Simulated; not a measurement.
# Phonons of MgH2 (Fm-3m) against volume, part 2 of 2

Aim: how the phonons of MgH2 (Fm-3m) shift with volume, and the thermal expansion that follows.

DFT PBEsol, scalar-relativistic, plane waves, norm-conserving pseudopotentials.

So far, highest frequency on the path or at a solved wavevector (cm⁻¹): step 2 (response at finite wavevector) 1272; step 4 (phonons at the other volume, volume ratio 0.97) 1301.

### Step 5. Relaxing at another volume, volume ratio 1.03

The volume is scaled by 1.03 and held; symmetry leaves nothing to relax, so this is a single point. The modes can then be followed against volume.

Input file input.yaml:

```yaml
crystal:
  lattice:
    - [0.0, 2.3878894499, 2.3878894499]
    - [2.3878894499, 0.0, 2.3878894499]
    - [2.3878894499, 2.3878894499, 0.0]
  atoms:
    - { symbol: Mg, position: [0.0, 0.0, 0.0] }
    - { symbol: H, position: [0.75, 0.75, 0.75] }
    - { symbol: H, position: [0.25, 0.25, 0.25] }
kpoints:
  mp_grid: { grid: [16, 16, 16] }
hamiltonian:
  xc: pbesol
  pseudopotentials: { kind: nc }
scf:
  occupations: { method: methfessel_paxton, width: 0.15 }
output:
  forces: true
  stress: true
  eigenvalues: true
```

Started as:

```console
dft run input.yaml --threads 4 --pin off --max-ram 7168MiB --backend cpu --events-out ev --progress --plain --runs-dir out
```

Numbers of over 12 decimals in the logs are rounded to 6 here.

The program printed:

```text
[...]
Crystal: 3 atoms, lattice volume = 27.232 Å³
Basis set: ecut = 1142.878222 eV, 2421 PW (Γ), exchange–correlation on 80×80×80 points (8 copies of the dense FFT grid, shifted against one another)
Bands: 10, of which v1, the nominal top of the filled ones, is band 6 counted from 1 (5 counted from 0)
Symmetry: 48 space group operations
[...]
k-points: 145 of 4096
[...]
Internal energy: -1645.340431 eV  (E = F + TS)
E sigma→0 (E₀):  -1645.340510 eV
Entropy (-TS):   -0.000106 eV (-0.035 meV/atom)
Fermi energy:    5.495627 eV
[...]
--- Stress (GPa, compression-positive) ---
       -1.706197       0.000000      -0.000000
        0.000000      -1.706197       0.000000
        0.000000      -0.000000      -1.706197
  P = ⅓ Tr σ = -1.7062 GPa (-17.062 kbar)
--- Band table (eV; the first three rows and the last of 145) ---
[...]
[key lines of the parts left out:]
SCF converged after 7 iterations
Free energy (F): -1645.340536 eV
```

Run time: 1.8 s. Hardware: 4 threads of Arm Neoverse V2, shared host; peak memory 0.4 GiB; 6.9 s of CPU time.

Numbers from this step:

```
pressure        : -1.706 GPa
volume per atom : 9.077 Å³
```

The run ends at a pressure of -1.71 GPa.

### Step 6. Phonons at the other volume, volume ratio 1.03

The phonons are repeated at this volume on the same k and q meshes.

input.yaml: that of step 5 with these lines changed.

```diff
@@ -17,4 +17,11 @@
 output:
-  forces: true
-  stress: true
   eigenvalues: true
+phonons:
+  method: dfpt
+  qmesh: [4, 4, 4]
+  temperatures: { t_max: 1000, t_step: 50 }
+  qpath:
+    path:
+      - [[0.0, 0.0, 0.0], [0.5, 0.0, 0.5], [0.625, 0.25, 0.625]]
+      - [[0.375, 0.375, 0.75], [0.0, 0.0, 0.0], [0.5, 0.5, 0.5], [0.5, 0.25, 0.75], [0.5, 0.0, 0.5]]
+    npoints: 10
```

The program printed:

```text
[...]
Crystal: 3 atoms, lattice volume = 27.232 Å³
Basis set: ecut = 1142.878222 eV, 2421 PW (Γ), exchange–correlation on 80×80×80 points (8 copies of the dense FFT grid, shifted against one another)
Bands: 10, of which v1, the nominal top of the filled ones, is band 6 counted from 1 (5 counted from 0)
Symmetry: 48 space group operations
k-points: 145 of 4096
[...]
Fermi energy:    5.495625 eV
[...]
--- Band table (eV; the first three rows and the last of 145) ---
[...]
ASR residual: 1.120e-3 → 0.000e0 eV/Å²; symmetrization residual: 2.794e-6 eV/Å²
  ASR residual per site (eV/Å²): 1.12e-3 2.32e-5 2.32e-5
  Γ frequencies (cm⁻¹): 0.00 0.00 0.00 667.52 667.52 667.52 1093.45 1093.45 1093.45
--- Phonons (arbitrary-q DFPT): 8 irreducible q on the 4×4×4 mesh ---
[...]
interpolated dispersion: 62 rows × 9 modes
[...]
[key lines of the parts left out:]
SCF converged after 8 iterations
Free energy (F): -1645.340536 eV
```

Wall time 10 min (4 threads); peak memory 6.3 GiB.

Numbers from this step:

| Item | Value |
| --- | --- |
| sum-rule residual before enforcement | 0.001120 eV/Å² |
| lowest frequency on the path | -1294 cm⁻¹ |
| highest frequency on the path or at a solved wavevector | 1246 cm⁻¹ |
| highest optical mode at the zone centre (no LO-TO term) | 1093 cm⁻¹ |
| lowest optical zone-centre mode | 667.5 cm⁻¹ |
| lowest mode on the q mesh (acoustic modes at Γ apart) | -1294 cm⁻¹ |

The highest optical mode at the zone centre (no LO-TO term) is 1093.5 cm⁻¹, -30.1 cm⁻¹ against the base run.

### Step 7. Grüneisen parameters

The Grüneisen parameter of a mode is minus the logarithmic change of its frequency with volume, −d ln ω / d ln V; weighted by heat capacity it gives the expansion.

This step gave:

- bulk modulus: 60.9 GPa

Phonon branches along the path, in cm⁻¹:

| point | branch 1 | branch 2 | branch 3 | branch 4 | branch 5 | branch 6 | branch 7 | branch 8 | branch 9 |
| --- | --- | --- | --- | --- | --- | --- | --- | --- | --- |
| Γ | 0 | 0 | 0 | 708 | 708 | 708 | 1124 | 1124 | 1124 |
| halfway | 86 | 86 | 251 | 566 | 566 | 798 | 1091 | 1160 | 1160 |
| X | -1276 | 197 | 197 | 333 | 333 | 356 | 1205 | 1205 | 1272 |
| halfway | -1163 | 195 | 210 | 312 | 429 | 466 | 1196 | 1197 | 1270 |
| U | -872 | 190 | 239 | 288 | 605 | 646 | 1168 | 1176 | 1261 |
| jump to K | -872 | 190 | 239 | 288 | 605 | 646 | 1168 | 1176 | 1261 |
| halfway | 42 | 157 | 233 | 502 | 950 | 988 | 1004 | 1016 | 1158 |
| Γ | 0 | 0 | 0 | 708 | 708 | 708 | 1124 | 1124 | 1124 |
| halfway | 136 | 136 | 188 | 812 | 812 | 850 | 1078 | 1078 | 1089 |
| L | 172 | 172 | 276 | 974 | 974 | 980 | 980 | 1029 | 1041 |
| halfway | 181 | 228 | 238 | 461 | 531 | 1000 | 1000 | 1184 | 1195 |
| W | -612 | -547 | 197 | 272 | 272 | 1008 | 1008 | 1236 | 1242 |
| halfway | -1060 | 180 | 198 | 218 | 321 | 678 | 1161 | 1214 | 1266 |
| X | -1276 | 197 | 197 | 333 | 333 | 356 | 1205 | 1205 | 1272 |

The same for volume x 0.97:

| point | branch 1 | branch 2 | branch 3 | branch 4 | branch 5 | branch 6 | branch 7 | branch 8 | branch 9 |
| --- | --- | --- | --- | --- | --- | --- | --- | --- | --- |
| Γ | 0 | 0 | 0 | 749 | 749 | 749 | 1155 | 1155 | 1155 |
| X | -1255 | 206 | 206 | 365 | 402 | 402 | 1236 | 1236 | 1301 |
| U | -845 | 199 | 249 | 306 | 649 | 680 | 1199 | 1205 | 1290 |
| K | -845 | 199 | 249 | 306 | 649 | 680 | 1199 | 1205 | 1290 |
| Γ | 0 | 0 | 0 | 749 | 749 | 749 | 1155 | 1155 | 1155 |
| L | 179 | 179 | 293 | 1007 | 1007 | 1013 | 1013 | 1057 | 1066 |
| W | -583 | -497 | 206 | 283 | 283 | 1038 | 1038 | 1267 | 1271 |
| X | -1255 | 206 | 206 | 365 | 402 | 402 | 1236 | 1236 | 1301 |

The same for volume x 1.03:

| point | branch 1 | branch 2 | branch 3 | branch 4 | branch 5 | branch 6 | branch 7 | branch 8 | branch 9 |
| --- | --- | --- | --- | --- | --- | --- | --- | --- | --- |
| Γ | 0 | 0 | 0 | 668 | 668 | 668 | 1093 | 1093 | 1093 |
| X | -1294 | 188 | 188 | 254 | 254 | 347 | 1176 | 1176 | 1246 |
| U | -896 | 182 | 229 | 268 | 560 | 613 | 1139 | 1148 | 1233 |
| K | -896 | 182 | 229 | 268 | 560 | 613 | 1139 | 1148 | 1233 |
| Γ | 0 | 0 | 0 | 668 | 668 | 668 | 1093 | 1093 | 1093 |
| L | 166 | 166 | 259 | 942 | 942 | 948 | 948 | 1004 | 1017 |
| W | -639 | -592 | 188 | 261 | 261 | 978 | 978 | 1208 | 1215 |
| X | -1294 | 188 | 188 | 254 | 254 | 347 | 1176 | 1176 | 1246 |

The first set of phonon branches as a text plot (rows in cm⁻¹):

```
   1247 |        **************                       ***********
   1139 |********       *********************      ****     ***
   1031 |   ***              *****          ****************
    922 |   ***              *****           ******        *
    814 |  *   *            *     ***     ****     **       *
    706 |****              *        *******         **       *
    598 |    ***         **      ***                 *        *
    490 |       **     **       *                     *
    382 |       * ******       *                       *       **
    274 |      ***    ***********             ******************
    166 |  ****  *******************      ***********************
     58 | *******               ******  ***
    -51 |*                     *      **                     *
   -159 |                    **
   -267 |                                               *   *
   -375 |                                               *
   -483 |                   *                            * *
   -591 |        *                                       **
   -699 |                  *                               *
   -807 |
   -916 |                **                                 *
  -1024 |         **    *                                    *
  -1132 |              *                                      *
  -1240 |           ***                                        **
         Γ           X  U|K            Γ         L        W     X
```

### Step 8. What came out

```yaml
bulk_modulus: 60.9 GPa
```

What this shows: No expansion is given, because modes are imaginary at one volume or more. The highest optical mode at Γ goes from 1155 to 1093 cm⁻¹ as the cell grows, a Grüneisen parameter of 0.91. Branches are matched by rank, so values near crossings are rough. With no gap, or one that is small against the smearing, the frequencies hang on the k mesh and the smearing, most of all near Kohn anomalies. A phonon run warned that its eigensolver left some bands unconverged in a pass.

[Logs are printed without paths, hosts, clocks, repeated set-up lines and the standing remarks that a program may print on its own settings, such as how far it seeks lower states.]

[Hosts, paths, dates, database ids (printed as entryN), source tags and the programs' standing remarks are cut or masked in the printed files.]
